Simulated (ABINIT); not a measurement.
# CsI (Pm-3m): G0W0 in ABINIT against the wavefunction cutoff in GW

How does the gap of CsI (Pm-3m) converge in the wavefunction cutoff in GW?

Calculated with ABINIT 10.8.3; PBE and many-body steps on it, plane waves.

This is a report of a sequence of runs, with most program output left out.

## Step 1: Starting point

It takes space group Pm-3m (No. 221, cubic). The conventional cell has a = 4.567 Å, b = 4.567 Å, c = 4.567 Å, α = 90.00°, β = 90.00°, γ = 90.00°. Cs has 8 I at 3.95 Å nearest. Nearest to I lie 8 Cs at 3.95 Å. Farther neighbours and most contacts between anions are not listed.

The cell and positions come from the Crystallography Open Database and are kept as given unless a step says otherwise. Spin-orbit coupling is left out unless a step names it.

## Step 2: Screening, 4×4×4 mesh, 118 bands, screening to 130.6 eV

This step: ABINIT 10.8.3; RPA screening on PBE, plane waves, norm-conserving pseudopotentials.

The RPA dielectric matrix is built and inverted for each q.

run.abi

```
acell 3*1.0 Angstrom
rprim 
  4.566700000000 0.000000000000 0.000000000000
  0.000000000000 4.566700000000 0.000000000000
  0.000000000000 0.000000000000 4.566700000000
ntypat 2
znucl 55 53
natom 2
typat 1 2
xred 
  0.000000000000 0.000000000000 0.000000000000
  0.500000000000 0.500000000000 0.500000000000
pp_dirpath "pseudos"
pseudos "Cs.upf, I.upf"
ecut 31
ngkpt 4 4 4
nshiftk 1
shiftk 0 0 0
kptopt 1
chksymbreak 0
istwfk *1
occopt 1
irdwfk 1
optdriver 3
nband 118
ecuteps 4.8
inclvkb 2
awtr 1
symchi 1
ecutwfn 9.3
indata_prefix "in"
outdata_prefix "out"
tmpdata_prefix "tmp"
```

The run is started by

```sh
$ OMP_NUM_THREADS=1 mpirun -n 4 abinit run.abi > log
```

Run time: 28 s. Hardware: 4 MPI ranks of Intel Xeon Platinum 8488C (Sapphire Rapids), shared host; peak memory 0.65 GiB; 1.8 min of CPU time.

This step gave:

```
ε∞ with local fields, on this mesh, along the program's q direction : 3.128
the same without local fields                                       : 3.809
plasma frequency                                                    : 15.22 eV
plane waves in the screening matrix                                 : 341
```

Local fields lower ε∞ by 18 %.

## Step 3: 9.3 Ha

This step: G0W0 on PBE, plane waves, norm-conserving pseudopotentials.

Changes to run.abi since step 2:

```diff
@@ -23,8 +23,17 @@
 irdwfk 1
-optdriver 3
+optdriver 4
 nband 118
+gwcalctyp 0
+ecutsigx 9.3
+symsigma 1
+nkptgw 2
+kptgw 
+  0.5000000000 0.5000000000 0.0000000000
+  0.0000000000 0.0000000000 0.0000000000
+bdgw 
+  6 10
+  6 11
 ecuteps 4.8
-inclvkb 2
-awtr 1
-symchi 1
+irdscr 1
+ppmodel 1
 ecutwfn 9.3
```

Elapsed: 22 s, on 4 MPI ranks; peak memory 0.87 GiB.

Numbers from this step:

```
G0W0 gap on the points computed              : 5.591 eV
starting gap on the mesh                     : 3.883 eV
k of the valence top                         : 0.5, 0.5, 0
k of the conduction bottom                   : 0, 0, 0
Z at the valence top                         : 0.802
Z at the conduction bottom                   : 0.845
least direct G0W0 gap on the computed points : 5.689 eV
```

## Step 4: Screening, 4×4×4 mesh, 118 bands, screening to 130.6 eV

This step: RPA screening on PBE, plane waves, norm-conserving pseudopotentials.

Changes to run.abi since step 3:

```diff
@@ -23,18 +23,9 @@
 irdwfk 1
-optdriver 4
+optdriver 3
 nband 118
-gwcalctyp 0
-ecutsigx 9.3
-symsigma 1
-nkptgw 2
-kptgw 
-  0.5000000000 0.5000000000 0.0000000000
-  0.0000000000 0.0000000000 0.0000000000
-bdgw 
-  6 10
-  6 11
 ecuteps 4.8
-irdscr 1
-ppmodel 1
-ecutwfn 9.3
+inclvkb 2
+awtr 1
+symchi 1
+ecutwfn 15.5
 indata_prefix "in"
```

Elapsed: 27 s, on 4 MPI ranks; peak memory 0.7 GiB.

Numbers from this step:

```
ε∞ with local fields, on this mesh, along the program's q direction : 3.123
the same without local fields                                       : 3.803
plasma frequency                                                    : 15.22 eV
plane waves in the screening matrix                                 : 341
```

## Step 5: 15.5 Ha

The self-energy is evaluated for the states that the input lists, and the levels follow from it, in one-shot runs by the linearised quasiparticle equation.

This step: G0W0 on PBE, plane waves, norm-conserving pseudopotentials.

Changes to run.abi since step 4:

```diff
@@ -23,8 +23,17 @@
 irdwfk 1
-optdriver 3
+optdriver 4
 nband 118
+gwcalctyp 0
+ecutsigx 15.5
+symsigma 1
+nkptgw 2
+kptgw 
+  0.5000000000 0.5000000000 0.0000000000
+  0.0000000000 0.0000000000 0.0000000000
+bdgw 
+  6 10
+  6 11
 ecuteps 4.8
-inclvkb 2
-awtr 1
-symchi 1
+irdscr 1
+ppmodel 1
 ecutwfn 15.5
```

Elapsed: 22 s, on 4 MPI ranks; peak memory 0.9 GiB.

This step gave:

- G0W0 gap on the points computed: 5.596 eV
- starting gap on the mesh: 3.883 eV
- k of the valence top: 0.5, 0.5, 0
- k of the conduction bottom: 0, 0, 0
- Z at the valence top: 0.802
- Z at the conduction bottom: 0.845
- least direct G0W0 gap on the computed points: 5.694 eV

The gap on the mesh goes from 3.88 eV to 5.60 eV, a correction of +1.71 eV.

## Step 6: Screening, 4×4×4 mesh, 118 bands, screening to 130.6 eV

This step: RPA screening on PBE, plane waves, norm-conserving pseudopotentials.

Changes to run.abi since step 5:

```diff
@@ -23,18 +23,9 @@
 irdwfk 1
-optdriver 4
+optdriver 3
 nband 118
-gwcalctyp 0
-ecutsigx 15.5
-symsigma 1
-nkptgw 2
-kptgw 
-  0.5000000000 0.5000000000 0.0000000000
-  0.0000000000 0.0000000000 0.0000000000
-bdgw 
-  6 10
-  6 11
 ecuteps 4.8
-irdscr 1
-ppmodel 1
-ecutwfn 15.5
+inclvkb 2
+awtr 1
+symchi 1
+ecutwfn 23.2
 indata_prefix "in"
```

It took 32 s on 4 MPI ranks; peak memory 0.91 GiB; 2.1 min of CPU time.

This step gave:

```yaml
eps_infinity_with_local_fields_on_this_mesh_along_the_program_s_q_direction: 3.123
the_same_without_local_fields: 3.802
plasma_frequency: 15.22 eV
plane_waves_in_the_screening_matrix: 341
```

## Step 7: 23.2 Ha

This step: G0W0 on PBE, plane waves, norm-conserving pseudopotentials.

Changes to run.abi since step 6:

```diff
@@ -23,8 +23,17 @@
 irdwfk 1
-optdriver 3
+optdriver 4
 nband 118
+gwcalctyp 0
+ecutsigx 23.2
+symsigma 1
+nkptgw 2
+kptgw 
+  0.5000000000 0.5000000000 0.0000000000
+  0.0000000000 0.0000000000 0.0000000000
+bdgw 
+  6 10
+  6 11
 ecuteps 4.8
-inclvkb 2
-awtr 1
-symchi 1
+irdscr 1
+ppmodel 1
 ecutwfn 23.2
```

It took 23 s on 4 MPI ranks; peak memory 1.1 GiB.

This step gave:

```yaml
g0w0_gap_on_the_points_computed: 5.596 eV
starting_gap_on_the_mesh: 3.883 eV
k_of_the_valence_top: 0.5, 0.5, 0
k_of_the_conduction_bottom: 0, 0, 0
least_direct_g0w0_gap_on_the_computed_points: 5.694 eV
```

Against the run before, the gap moves by +0.000 eV.

## Step 8: Screening, 4×4×4 mesh, 118 bands, screening to 130.6 eV

This step: RPA screening on PBE, plane waves, norm-conserving pseudopotentials.

Changes to run.abi since step 7:

```diff
@@ -23,18 +23,8 @@
 irdwfk 1
-optdriver 4
+optdriver 3
 nband 118
-gwcalctyp 0
-ecutsigx 23.2
-symsigma 1
-nkptgw 2
-kptgw 
-  0.5000000000 0.5000000000 0.0000000000
-  0.0000000000 0.0000000000 0.0000000000
-bdgw 
-  6 10
-  6 11
 ecuteps 4.8
-irdscr 1
-ppmodel 1
-ecutwfn 23.2
+inclvkb 2
+awtr 1
+symchi 1
 indata_prefix "in"
```

It took 38 s on 4 MPI ranks; peak memory 1.3 GiB.

Numbers from this step:

| Item | Value |
| --- | --- |
| ε∞ with local fields, on this mesh, along the program's q direction | 3.123 |
| the same without local fields | 3.802 |
| plasma frequency | 15.22 eV |
| plane waves in the screening matrix | 341 |

## Step 9: 31 Ha

This step: G0W0 on PBE, plane waves, norm-conserving pseudopotentials.

Changes to run.abi since step 8:

```diff
@@ -23,8 +23,17 @@
 irdwfk 1
-optdriver 3
+optdriver 4
 nband 118
+gwcalctyp 0
+ecutsigx 31
+symsigma 1
+nkptgw 2
+kptgw 
+  0.5000000000 0.5000000000 0.0000000000
+  0.0000000000 0.0000000000 0.0000000000
+bdgw 
+  6 10
+  6 11
 ecuteps 4.8
-inclvkb 2
-awtr 1
-symchi 1
+irdscr 1
+ppmodel 1
 indata_prefix "in"
```

Run time: 23 s. Hardware: 4 MPI ranks; peak memory 1.4 GiB; 92 s of CPU time.

This step gave:

| Item | Value |
| --- | --- |
| G0W0 gap on the points computed | 5.596 eV |
| starting gap on the mesh | 3.883 eV |
| k of the valence top | 0.5, 0.5, 0 |
| k of the conduction bottom | 0, 0, 0 |
| least direct G0W0 gap on the computed points | 5.694 eV |

Against the run before, the gap moves by +0.000 eV.

## Step 10: Side by side

Times are wall times on 4 MPI ranks of Intel Xeon Platinum 8488C (Sapphire Rapids), shared host, good to a factor of about two. A run's time includes the screening step that it read.

| run | mesh | bands | screening cutoff (eV) | DFT gap (eV) | gap on the mesh (eV) | direct (eV) | ε∞ used | time |
| --- | --- | --- | --- | --- | --- | --- | --- | --- |
| 9.3 Ha | 4×4×4 | 118 | 130.6 | 3.883 | 5.591 | 5.689 | 3.13 | 50 s |
| 15.5 Ha | 4×4×4 | 118 | 130.6 | 3.883 | 5.596 | 5.694 | 3.12 | 50 s |
| 23.2 Ha | 4×4×4 | 118 | 130.6 | 3.883 | 5.596 | 5.694 | 3.12 | 56 s |
| 31 Ha | 4×4×4 | 118 | 130.6 | 3.883 | 5.596 | 5.694 | 3.12 | 61 s |

## Step 11: Outcome

```yaml
9p3_ha: 5.591 eV
15p5_ha: 5.596 eV
23p2_ha: 5.596 eV
31_ha: 5.596 eV
known_limits: not at the basis limit; no spin-orbit coupling
```

The setting moved: wavefunction cutoff in GW. From 9.3 Ha to 31 Ha the gap moves by +0.005 eV. It holds to 0.03 eV from 9.3 Ha on. Bands and screening cutoff are coupled, so a series along one setting does not show full convergence. The exchange cutoff follows the wavefunction cutoff here. Bands and cutoff are finite, so the gap is not at the basis limit. The miss can reach some tenths of an eV and take either sign; the mesh is an error of its own. In the G0W0 runs levels were corrected at 2 k points alone, so a gap called «on the mesh» is the least over those, and an edge elsewhere would be missed. The many-body steps are scalar-relativistic: spin-orbit coupling is not in them.

[Paths, hosts, dates, memory and timing lines, banners, echoed tables and standing remarks are left out of the program output.]

[Logs are printed without paths, hosts, clocks, repeated set-up lines and the standing remarks that a program may print on its own settings, such as how far it seeks lower states.]

[Runs of the session that timed out or met a known fault of the program may be left out.]

[Hosts, paths, dates, database ids (printed as entryN), source tags and the programs' standing remarks are cut or masked in the printed files.]

[G0W0 gaps are taken among the corrected bands and points alone; a level outside them can change the order at an edge.]

[Where the unnamed code stands beside ABINIT at settings called matched, ABINIT's density can come from a denser mesh and the files from another edition; pairs whose starting gaps differed by over 0.03 eV were left out, so agreement reads better than it is.]
